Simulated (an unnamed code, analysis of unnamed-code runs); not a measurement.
**The self-interstitial Cl_i (8-fold void) in LiCl (Fm-3m) at charge 0**

Aim: the structure, spin and electronic states of Cl_i (8-fold void) in LiCl (Fm-3m) with charge 0. The model is a cell of 54 host atoms with 1 Cl put in.

Calculated with the unnamed code; plane-wave PAW DFT, PBE; relaxation and single points of a defect supercell.

### 1. The structure

The cell holds 55 atoms: 27 Li and 28 Cl. Cell: a = 10.923 Å, b = 10.923 Å, c = 10.923 Å, α = 60.0°, β = 60.0°, γ = 60.0°. It derives from LiCl (space group Fm-3m). Nearest the centre at fractional (0.250, 0.917, 0.250): Cl55 at 0.00 Å, Li21 at 2.23 Å, Cl2 at 2.23 Å, Cl32 at 2.23 Å, Cl16 at 2.23 Å, Li19 at 2.23 Å, Li3 at 2.23 Å, Cl14 at 2.23 Å.

Structure file:

```xyz
55
Lattice="0.0000 7.7238 7.7238 7.7238 0.0000 7.7238 7.7238 7.7238 0.0000" Properties=species:S:1:pos:R:3 pbc="T T T"
Li    0.0000    0.0000    0.0000
Cl    2.5746    2.5746    2.5746
Li    2.5746    2.5746    0.0000
Cl    5.1492    5.1492    2.5746
Li    5.1492    5.1492    0.0000
Cl    7.7238    7.7238    2.5746
Li    2.5746    0.0000    2.5746
Cl    5.1492    2.5746    5.1492
Li    5.1492    2.5746    2.5746
Cl    7.7238    5.1492    5.1492
Li    7.7238    5.1492    2.5746
Cl   10.2984    7.7238    5.1492
Li    5.1492    0.0000    5.1492
Cl    7.7238    2.5746    7.7238
Li    7.7238    2.5746    5.1492
Cl   10.2984    5.1492    7.7238
Li   10.2984    5.1492    5.1492
Cl   12.8730    7.7238    7.7238
Li    0.0000    2.5746    2.5746
Cl    2.5746    5.1492    5.1492
Li    2.5746    5.1492    2.5746
Cl    5.1492    7.7238    5.1492
Li    5.1492    7.7238    2.5746
Cl    7.7238   10.2984    5.1492
Li    2.5746    2.5746    5.1492
Cl    5.1492    5.1492    7.7238
Li    5.1492    5.1492    5.1492
Cl    7.7238    7.7238    7.7238
Li    7.7238    7.7238    5.1492
Cl   10.2984   10.2984    7.7238
Li    5.1492    2.5746    7.7238
Cl    7.7238    5.1492   10.2984
Li    7.7238    5.1492    7.7238
Cl   10.2984    7.7238   10.2984
Li   10.2984    7.7238    7.7238
Cl   12.8730   10.2984   10.2984
Li    0.0000    5.1492    5.1492
Cl    2.5746    7.7238    7.7238
Li    2.5746    7.7238    5.1492
Cl    5.1492   10.2984    7.7238
Li    5.1492   10.2984    5.1492
Cl    7.7238   12.8730    7.7238
Li    2.5746    5.1492    7.7238
Cl    5.1492    7.7238   10.2984
Li    5.1492    7.7238    7.7238
Cl    7.7238   10.2984   10.2984
Li    7.7238   10.2984    7.7238
Cl   10.2984   12.8730   10.2984
Li    5.1492    5.1492   10.2984
Cl    7.7238    7.7238   12.8730
Li    7.7238    7.7238   10.2984
Cl   10.2984   10.2984   12.8730
Li   10.2984   10.2984   10.2984
Cl   12.8730   12.8730   12.8730
Cl    9.0111    3.8619    9.0111
```

Known beforehand: the electronic dielectric constant, 3.15, and the static one, 9.35, computed on the host (DFPT, PBEsol, on the LDA cell), and a cell off the functional's own equilibrium shifts the ionic part.

The cell's shortest repeat is 10.9 Å.

The total moment is held at 1 μB.

### 2. Relaxation, PBE

Each atom starts 0.05 Å or so off its site in a random direction: a symmetric start keeps its symmetry, and would miss off-centre moves and Jahn–Teller distortions. Forces are taken at the zone centre alone. The electron count is odd, so at least one spin is unpaired; this run locks the moment at 1 μB.

q0_M1.relax_smeared/input.yaml reads:

```yaml
crystal:
  lattice:
    - [0.0, 2.57460719, 2.57460719]
    - [2.57460719, 0.0, 2.57460719]
    - [2.57460719, 2.57460719, 0.0]
  atoms:
    - { symbol: Li, position: [0.0, 0.0, 0.0] }
    - { symbol: Cl, position: [0.5, 0.5, 0.5] }
  supercell: [3, 3, 3]
  defects: [{ interstitial: { symbol: Cl, position: [0.25, 0.916667, 0.25] } }]
basis:
  ecutwfc: 420
  xc_grid: 2
hamiltonian:
  xc: pbe
  pseudopotentials: { kind: paw, paw: { folder: soft_1 } }
kpoints:
  mp_grid: { grid: [1, 1, 1] }
magnetization:
  spin_polarized: true
  initial_magnetization: 1
  spin_locking: { lock_magnetization: hard }
scf:
  occupations: { method: fermi_dirac, width: 0.01 }
  max_iter: 80
output:
  forces: true
  charged_corrections: { epsilon: 3.15, static_epsilon: 9.35 }
relax:
  f_tol: 0.01
  max_steps: 80
  random_displacement: { amplitude: 0.05, seed: 5474 }
checkpoint:
  write: "../q0_M1.relax_smeared.run"
  compress: false
  write_wavefunctions: true
  write_every: 100000
```

The run is started by

```sh
dft run input.yaml --threads 4 --pin off --max-ram 7536MiB --backend cpu --events-out ev --progress --plain --runs-dir out
```

Numbers of over 12 decimals in the logs are rounded to 6 here.

The log of the run:

```text
[... repeated set-up lines and file paths are left out, and long positions are rounded to six places ...]
Engine: dft, aarch64-unknown-linux-gnu
Pseudopotentials: kind: paw
Pseudopotential: Li, paw, valence charge 3, recommended cutoff 420 eV (normal), soft_1/Li.paw
Pseudopotential: Cl, paw, valence charge 7, recommended cutoff 420 eV (normal), soft_1/Cl.paw
Functional definition: PBE
  parameter kappa = 0.804
  parameter beta = 0.066725
  exchange = pbe_x(kappa = kappa, mu = beta*pi^2/3)
  correlation = pbe_c(beta = beta)
Crystal: 55 atoms, lattice volume = 921.567 Å³
Basis set: ecut = 420 eV, 18053 PW (Γ), exchange–correlation on 150×150×150 points (8 copies of the dense FFT grid, shifted against one another)
Bands: 194, of which v1, the nominal top of the filled ones, is band 139 counted from 1 (138 counted from 0)
Symmetry: 1 space group operations
k-points: 1
Non-local potential: Li, projectors of the file, l = 0: 3, l = 1: 2, l = 2: 1
Non-local potential: Cl, projectors of the file, l = 0: 2, l = 1: 2, l = 2: 1
PAW form: soft (Blöchl's): semilocal exchange-correlation on the pseudo side does not see the compensation charge
PAW one-centre angular grid: Li, 110 points (default); XC on 96 Gauss nodes
PAW one-centre angular grid: Cl, 110 points (default); XC on 64 Gauss nodes
Initial density: superposition of atomic densities (chi_scale 0.1, normalization cell, long waves kept (reshape's long-wave potential 0.18 eV rms))
Starting moments: Σ|m| = 1 μB on 55 of 55 sites
Initial wavefunctions: pseudopotential atomic-orbital guess
Functional: x = pbe(κ = 0.804, μ = 0.219515), c = pbe(β = 0.066725)
iter 1 solved again at ethr=2.72e-3 eV; its pass at ethr=3.10e-3 eV (dr2=7.53e0 eV) is discarded
SCF iter   1: F=—  HF=-35840.999898 eV  |F-HF|=—  |Δ(HF+E_count)|=         —  Δρ=1.76e-2 (↑1.38e-2 ↓1.76e-2)  dr2=7.53e0  dr2_m=1.59e-1  M=1.000 μB ∫|m|=1.015 μB  β_m=0.30  ethr=2.72e-3  ⟨swp⟩=20.5  Hψ=4837  notcnv=0  defer=8
preconditioner: auto → Resta (q_TF=auto, 2.233 Å⁻¹)  ε∞=3.1  [insulator: Δε(μ)=0.143 eV  Ē_g=12.538 eV  σ=0.010 eV  W_gap=1.00  n_scr=168 (ndim 8)  ℏωp=18.3 eV  f_vac=0.000  D(μ)=0.15/eV (n_scr^D=0)  ε∞_Penn≈3.1]
spin=Collinear: Resta preconditioning applied to the charge; magnetization (m = ρ↑ − ρ↓) channel mixes plain (no charge-response kernel on spin).
SCF iter   2: F=—  HF=-35841.096711 eV  |F-HF|=—  |Δ(HF+E_count)|=   9.68e-2  Δρ=1.26e-2 (↑1.03e-2 ↓1.26e-2)  dr2=3.75e0  dr2_m=8.26e-2  M=1.000 μB ∫|m|=1.019 μB  β_m=0.65  ethr=2.72e-3  ⟨swp⟩=2.0  Hψ=466  notcnv=0  defer=86
SCF iter   3: F=—  HF=-35841.148250 eV  |F-HF|=—  |Δ(HF+E_count)|=   5.15e-2  Δρ=3.87e-3 (↑1.61e-3 ↓3.87e-3)  dr2=2.70e-1  dr2_m=2.29e-2  M=1.000 μB ∫|m|=1.064 μB  β_m=0.65  ethr=1.35e-3  ⟨swp⟩=3.0  Hψ=526  notcnv=0  defer=92
SCF iter   4: F=—  HF=-35841.172166 eV  |F-HF|=—  |Δ(HF+E_count)|=   2.39e-2  Δρ=3.84e-3 (↑7.04e-4 ↓3.84e-3)  dr2=1.85e-1  dr2_m=2.75e-2  M=1.000 μB ∫|m|=1.069 μB  β_m=0.55  ethr=9.77e-5  ⟨swp⟩=3.0  Hψ=707  notcnv=0  defer=92
SCF iter   5: F=—  HF=-35841.169260 eV  |F-HF|=—  |Δ(HF+E_count)|=   2.91e-3  Δρ=7.33e-4 (↑3.77e-4 ↓7.33e-4)  dr2=9.03e-3  dr2_m=8.52e-4  M=1.000 μB ∫|m|=1.076 μB  β_m=0.61  ethr=6.67e-5  ⟨swp⟩=2.0  Hψ=428  notcnv=0  defer=92
SCF iter   6: F=—  HF=-35841.174377 eV  |F-HF|=—  |Δ(HF+E_count)|=   5.12e-3  Δρ=4.19e-4 (↑1.80e-4 ↓4.19e-4)  dr2=1.97e-3  dr2_m=3.57e-4  M=1.000 μB ∫|m|=1.078 μB  β_m=0.72  ethr=3.26e-6  ⟨swp⟩=2.0  Hψ=511  notcnv=0  defer=92
SCF iter   7: F=—  HF=-35841.175893 eV  |F-HF|=—  |Δ(HF+E_count)|=   1.52e-3  Δρ=1.78e-4 (↑6.61e-5 ↓1.78e-4)  dr2=4.69e-4  dr2_m=5.41e-5  M=1.000 μB ∫|m|=1.081 μB  β_m=0.68  ethr=7.11e-7  ⟨swp⟩=2.0  Hψ=538  notcnv=0  defer=92
SCF iter   8: F=—  HF=-35841.175972 eV  |F-HF|=—  |Δ(HF+E_count)|=   7.87e-5  Δρ=8.97e-5 (↑2.18e-5 ↓8.97e-5)  dr2=8.11e-5  dr2_m=1.97e-5  M=1.000 μB ∫|m|=1.081 μB  β_m=0.72  ethr=1.69e-7  ⟨swp⟩=2.0  Hψ=519  notcnv=0  defer=92
SCF iter   9: F=—  HF=-35841.175988 eV  |F-HF|=—  |Δ(HF+E_count)|=   1.65e-5  Δρ=4.53e-5 (↑8.33e-6 ↓4.53e-5)  dr2=1.81e-5  dr2_m=5.07e-6  M=1.000 μB ∫|m|=1.081 μB  β_m=0.86  ethr=2.93e-8  ⟨swp⟩=2.0  Hψ=519  notcnv=0  defer=92
SCF iter  10: F=—  HF=-35841.175991 eV  |F-HF|=—  |Δ(HF+E_count)|=   2.93e-6  Δρ=1.99e-5 (↑2.05e-6 ↓1.99e-5)  dr2=3.92e-6  dr2_m=9.12e-7  M=1.000 μB ∫|m|=1.082 μB  β_m=0.93  ethr=6.54e-9  ⟨swp⟩=2.0  Hψ=519  notcnv=0  defer=92
SCF iter  11: F=—  HF=-35841.175991 eV  |F-HF|=—  |Δ(HF+E_count)|=   7.68e-8  Δρ=5.74e-6 (↑6.92e-7 ↓5.74e-6)  dr2=3.31e-7  dr2_m=7.48e-8  M=1.000 μB ∫|m|=1.082 μB  β_m=0.96  ethr=9.03e-10  ⟨swp⟩=4.0  Hψ=1057  notcnv=0
SCF iter  12: F=-35841.175991 eV  HF=-35841.175991 eV  |F-HF|=6.46e-9  |Δ(HF+E_count)|=   5.68e-9  Δρ=1.11e-6 (↑2.28e-7 ↓1.11e-6)  dr2=1.44e-8  dr2_m=2.61e-9  M=1.000 μB ∫|m|=1.082 μB  ethr=1.19e-10  ⟨swp⟩=3.5  Hψ=969  notcnv=0
SCF 1 converged in 12 iterations: F = -35841.175991 eV  dr2 = 1.44e-8
  greatest PAW one-centre occupation: 1.000 electrons in one spin orbital (limit 2), on the Li atom at site 32 (counted from 0), in its partial waves of l = 0
relax step   1: F+E_penalty+E_count = -35841.17599093 eV  Δ(F+E_penalty+E_count) = +0.000e0 eV  max|allowed force component| = 3.825e0 eV/Å  Δτ_max = 0.0000 Å  (12 SCF iters, dr2 threshold 2.50e-6 eV, accepted)
[... the SCF cycles and remarks between the steps are left out from here to the last step ...]
relax step   2: F+E_penalty+E_count = -35844.56321846 eV  Δ(F+E_penalty+E_count) = -3.387e0 eV  max|allowed force component| = 1.944e0 eV/Å  Δτ_max = 0.1950 Å  (7 SCF iters, dr2 threshold 1.00e-4 eV, accepted)
relax step   3: F+E_penalty+E_count = -35846.28817106 eV  Δ(F+E_penalty+E_count) = -1.725e0 eV  max|allowed force component| = 9.826e-1 eV/Å  Δτ_max = 0.1950 Å  (6 SCF iters, dr2 threshold 1.00e-4 eV, accepted)
relax step   4: F+E_penalty+E_count = -35846.92432937 eV  Δ(F+E_penalty+E_count) = -6.362e-1 eV  max|allowed force component| = 5.568e-1 eV/Å  Δτ_max = 0.1949 Å  (6 SCF iters, dr2 threshold 1.00e-4 eV, accepted)
relax step   5: F+E_penalty+E_count = -35847.15111449 eV  Δ(F+E_penalty+E_count) = -2.268e-1 eV  max|allowed force component| = 3.934e-1 eV/Å  Δτ_max = 0.1948 Å  (6 SCF iters, dr2 threshold 7.92e-5 eV, accepted)
relax step   6: F+E_penalty+E_count = -35847.29446345 eV  Δ(F+E_penalty+E_count) = -1.433e-1 eV  max|allowed force component| = 1.984e-1 eV/Å  Δτ_max = 0.2000 Å  (6 SCF iters, dr2 threshold 4.97e-5 eV, accepted)
relax step   7: F+E_penalty+E_count = -35847.38077959 eV  Δ(F+E_penalty+E_count) = -8.632e-2 eV  max|allowed force component| = 8.850e-2 eV/Å  Δτ_max = 0.1902 Å  (6 SCF iters, dr2 threshold 1.00e-5 eV, accepted)
relax step   8: F+E_penalty+E_count = -35847.42070174 eV  Δ(F+E_penalty+E_count) = -3.992e-2 eV  max|allowed force component| = 3.868e-2 eV/Å  Δτ_max = 0.2000 Å  (7 SCF iters, dr2 threshold 1.56e-6 eV, accepted)
relax step   9: F+E_penalty+E_count = -35847.42288702 eV  Δ(F+E_penalty+E_count) = -2.185e-3 eV  max|allowed force component| = 1.768e-2 eV/Å  Δτ_max = 0.0364 Å  (7 SCF iters, dr2 threshold 2.86e-7 eV, accepted)
relax step  10: F+E_penalty+E_count = -35847.42330980 eV  Δ(F+E_penalty+E_count) = -4.228e-4 eV  max|allowed force component| = 1.056e-2 eV/Å  Δτ_max = 0.0086 Å  (5 SCF iters, accepted)
SCF iter   1: F=—  HF=-35847.423316 eV  |F-HF|=—  |Δ(HF+E_count)|=         —  Δρ=3.36e-4 (↑1.91e-4 ↓3.36e-4)  dr2=1.24e-3  dr2_m=2.88e-4  M=1.000 μB ∫|m|=1.086 μB  β_m=0.30  ethr=5.04e-6  ⟨swp⟩=6.0  Hψ=1146  notcnv=0  defer=93
SCF iter   2: F=—  HF=-35847.423448 eV  |F-HF|=—  |Δ(HF+E_count)|=   1.32e-4  Δρ=2.36e-4 (↑1.37e-4 ↓2.36e-4)  dr2=5.09e-4  dr2_m=1.56e-4  M=1.000 μB ∫|m|=1.086 μB  β_m=0.60  ethr=4.47e-7  ⟨swp⟩=2.0  Hψ=533  notcnv=0  defer=93
SCF iter   3: F=—  HF=-35847.423726 eV  |F-HF|=—  |Δ(HF+E_count)|=   2.78e-4  Δρ=4.00e-5 (↑3.08e-5 ↓4.00e-5)  dr2=1.57e-5  dr2_m=6.39e-6  M=1.000 μB ∫|m|=1.086 μB  β_m=0.68  ethr=1.84e-7  ⟨swp⟩=2.5  Hψ=522  notcnv=0  defer=93
SCF iter   4: F=—  HF=-35847.423559 eV  |F-HF|=—  |Δ(HF+E_count)|=   1.67e-4  Δρ=8.01e-6 (↑7.63e-6 ↓8.01e-6)  dr2=1.16e-6  dr2_m=2.84e-7  M=1.000 μB ∫|m|=1.086 μB  β_m=0.73  ethr=5.66e-9  ⟨swp⟩=3.5  Hψ=568  notcnv=0  defer=93
iter 5 did not close the SCF: its close was put off for a magnetic moment that had not settled (scf_convergence_deferred on its scf_iter line)
SCF iter   5: F=-35847.423560 eV  HF=-35847.423560 eV  |F-HF|=1.05e-7  |Δ(HF+E_count)|=   8.53e-7  Δρ=2.30e-6 (↑2.23e-6 ↓2.30e-6)  dr2=8.26e-8  dr2_m=1.51e-8  M=1.000 μB ∫|m|=1.086 μB  β_m=0.86  ethr=3.61e-11  ⟨swp⟩=3.0  Hψ=1361  notcnv=0
SCF iter   6: F=-35847.423560 eV  HF=-35847.423560 eV  |F-HF|=7.42e-10  |Δ(HF+E_count)|=   1.21e-7  Δρ=3.84e-7 (↑3.84e-7 ↓3.63e-7)  dr2=6.17e-9  dr2_m=1.05e-10  M=1.000 μB ∫|m|=1.086 μB  ethr=2.98e-11  ⟨swp⟩=2.5  Hψ=1117  notcnv=0
SCF 11 converged in 6 iterations: F = -35847.423560 eV  dr2 = 6.17e-9
relax step  11: F+E_penalty+E_count = -35847.42356046 eV  Δ(F+E_penalty+E_count) = -2.507e-4 eV  max|allowed force component| = 1.813e-3 eV/Å  Δτ_max = 0.0169 Å  (6 SCF iters, accepted)
NSCF: frozen V_eff on 1 k-points
the band table was solved once a step of the walk had ended and its energy, with any forces and stress, was formed, with the checks that follow a solve (2153 applications of the Hamiltonian). They found nothing against the state; [...]
SCF converged after 6 iterations
Stability checked in part: among states of this total moment the steps that led to this state did not find it unstable. No probe was made; neither looks for a lower state of another moment (fixed_total_moment; see scf.lower_state_search)
Magnetization: 1.0000 μB (139.0000 up, 138.0000 down)
Absolute magnetization: 1.0865 μB (∫|ρ↑−ρ↓|, with the PAW one-centre terms)
Spin contamination: 0.0016 ħ² per cell (⟨S²⟩ above its minimum at these occupations)
Per-site moments (μB) at R_I (Å): [(-2.2078474099734827e-5, 0.995026), (-0.000389635, 0.994385), (-0.000221199, 1.074173), [... 52 left out ...]
Free energy (F): -35847.423560 eV
Harris-Foulkes:  -35847.423560 eV  (|F-HF|=7.42e-10)
Internal energy: -35847.423560 eV  (E = F + TS)
E sigma→0 (E₀):  -35847.423560 eV
Fermi energy:    4.284159 (↑ 6.056899, ↓ 3.343136) eV
--- Per-component energies (eV) ---
  E_band       = -2774.354925
  E_kinetic    = 4760.185244
  E_local      = -9064.016878  (includes V_loc(G=0)·N_el)
  E_nonlocal   = 343.788857
  E_hartree    = 2678.585714
  E_xc         = -3280.619253
  E_vxc        = -3613.102568  (∫ρ·V_xc dr)
  E_paw        = -19109.417783  (= ΣΔE_a)
  E_vpaw       = -558.390741  (= ΣTr[D̂ρ^β])
  E_aug_tail   = 0.009782  (compensation charges beyond the density's cutoff)
  E_ewald      = -12175.939243
  E_smearing   = -0.000000  (= −TS)
  E_closure    = -0.000000  (closes the sum)
  Σ components = -35847.423560   (vs F -35847.423560, Δ=0.00e0)
--- Forces (eV/Å), atoms counted from 1 ---
  atom   1  Li    -0.00039066     0.00029730    -0.00032123
  atom   2  Cl    -0.00040793     0.00057291    -0.00012568
  atom   3  Li    -0.00004578     0.00058775    -0.00065450
  [... 10 atoms left out ...]
  atom  14  Cl     0.00051166     0.00018677     0.00053587
  [... 1 atom left out ...]
  atom  16  Cl    -0.00137571     0.00072744     0.00030746
  [... 2 atoms left out ...]
  atom  19  Li    -0.00024715     0.00042249    -0.00042681
  [... 1 atom left out ...]
  atom  21  Li     0.00054626     0.00026144    -0.00022111
  [... 3 atoms left out ...]
  atom  25  Li     0.00008303    -0.00013427     0.00033170
  [... 6 atoms left out ...]
  atom  32  Cl    -0.00181314    -0.00034123     0.00131871
  atom  33  Li     0.00006685     0.00021248    -0.00030849
  [... 21 atoms left out ...]
  atom  55  Cl    -0.00058828    -0.00056695     0.00009907
  max |Σ_I F_I| component: 3.49e-5 eV/Å
--- Band table (eV) ---
  k-point 0 ↑: bands = ["-41.9420", "-41.9038", "-41.8900", "-41.8723", [... 186 left out ...] "12.1842", "12.2186", "12.2289", "12.2509"]
  k-point 0 ↓: bands = ["-41.9426", "-41.9043", "-41.8900", "-41.8726", [... 186 left out ...] "12.1916", "12.2204", "12.2294", "12.2541"]
--- Relaxed structure (11 steps of the walk, 11 accepted, 0 SCFs on fresh bases) ---
  F+E_penalty+E_count = -35847.42356046 eV   max|allowed force component| = 1.813e-3 eV/Å
  atoms:
    - { symbol: Li, position: [0.001535, -0.000572, 0.002863] }
    - { symbol: Cl, position: [0.158766, 0.183190, 0.157386] }
    - { symbol: Li, position: [0.017272, -0.010051, 0.336612] }
    [... 10 atoms left out ...]
    - { symbol: Cl, position: [0.158906, 0.834090, 0.157512] }
    [... 1 atom left out ...]
    - { symbol: Cl, position: [0.087535, 0.831342, 0.583411] }
    [... 2 atoms left out ...]
    - { symbol: Li, position: [0.335903, -0.004645, 0.007131] }
    [... 1 atom left out ...]
    - { symbol: Li, position: [0.344393, 0.029066, 0.341851] }
    [... 3 atoms left out ...]
    - { symbol: Li, position: [0.326853, 0.338998, -0.005527] }
    [... 6 atoms left out ...]
    - { symbol: Cl, position: [0.562569, 0.833722, 0.103573] }
    - { symbol: Li, position: [0.344069, 0.618795, 0.341495] }
    [... 21 atoms left out ...]
    - { symbol: Cl, position: [0.311328, 0.844456, 0.333652] }
```

Wall time 2.6 min (4 threads of Arm Neoverse N1, shared host); peak memory 1.4 GiB.

The steps of the relaxation:

| step | energy less that of the first step (eV) | largest force component (eV/Å) |
| --- | --- | --- |
| 1 | 0.0000 | 3.8254 |
| 2 | -3.3872 | 1.9443 |
| 3 | -5.1122 | 0.9826 |
| 4 | -5.7483 | 0.5568 |
| 5 | -5.9751 | 0.3934 |
| 6 | -6.1185 | 0.1984 |
| 7 | -6.2048 | 0.0885 |
| 8 | -6.2447 | 0.0387 |
| 9 | -6.2469 | 0.0177 |
| 10 | -6.2473 | 0.0106 |
| 11 | -6.2476 | 0.0018 |

The atoms that moved most (Å, from the sites as typed, ahead of the random displacement, the mean shift of all atoms taken out):

| atom | dx | dy | dz | length |
| --- | --- | --- | --- | --- |
| Cl55 | 0.082 | 1.120 | -0.080 | 1.126 |
| Cl16 | 0.622 | 0.033 | -0.622 | 0.881 |
| Cl32 | -0.491 | -0.004 | 0.491 | 0.694 |
| Li21 | 0.284 | 0.151 | 0.314 | 0.450 |
| Li33 | -0.313 | 0.146 | -0.282 | 0.446 |
| Li5 | 0.237 | -0.046 | 0.082 | 0.255 |
| Li17 | -0.082 | -0.046 | -0.237 | 0.255 |
| Li49 | -0.187 | -0.037 | -0.033 | 0.193 |

The largest force component ends at 0.0018 eV/Å, within the tolerance of 0.01 eV/Å. The energy fell by 6.25 eV, counted from the randomly displaced start.

Neighbours of Cl55 at the end:

| atom | distance (Å) |
| --- | --- |
| Li21 | 2.268 |
| Li33 | 2.269 |
| Cl16 | 2.594 |
| Cl32 | 2.634 |
| Li3 | 2.772 |
| Li19 | 3.019 |
| Cl2 | 3.177 |
| Cl14 | 3.177 |
| Li35 | 3.189 |

(Continued in part 2 of 2.)

[Logs are printed without paths, hosts, clocks, repeated set-up lines and the standing remarks that a program may print on its own settings, such as how far it seeks lower states.]

[Hosts, paths, dates, database ids (printed as entryN), source tags and the programs' standing remarks are cut or masked in the printed files.]

[A defect's name tells the site on which it was built; relaxed atoms can leave that site.]

[For some hosts the program warned that the k-mesh of the response run may be too coarse for force constants and the static dielectric constant; such warnings are not shown here.]
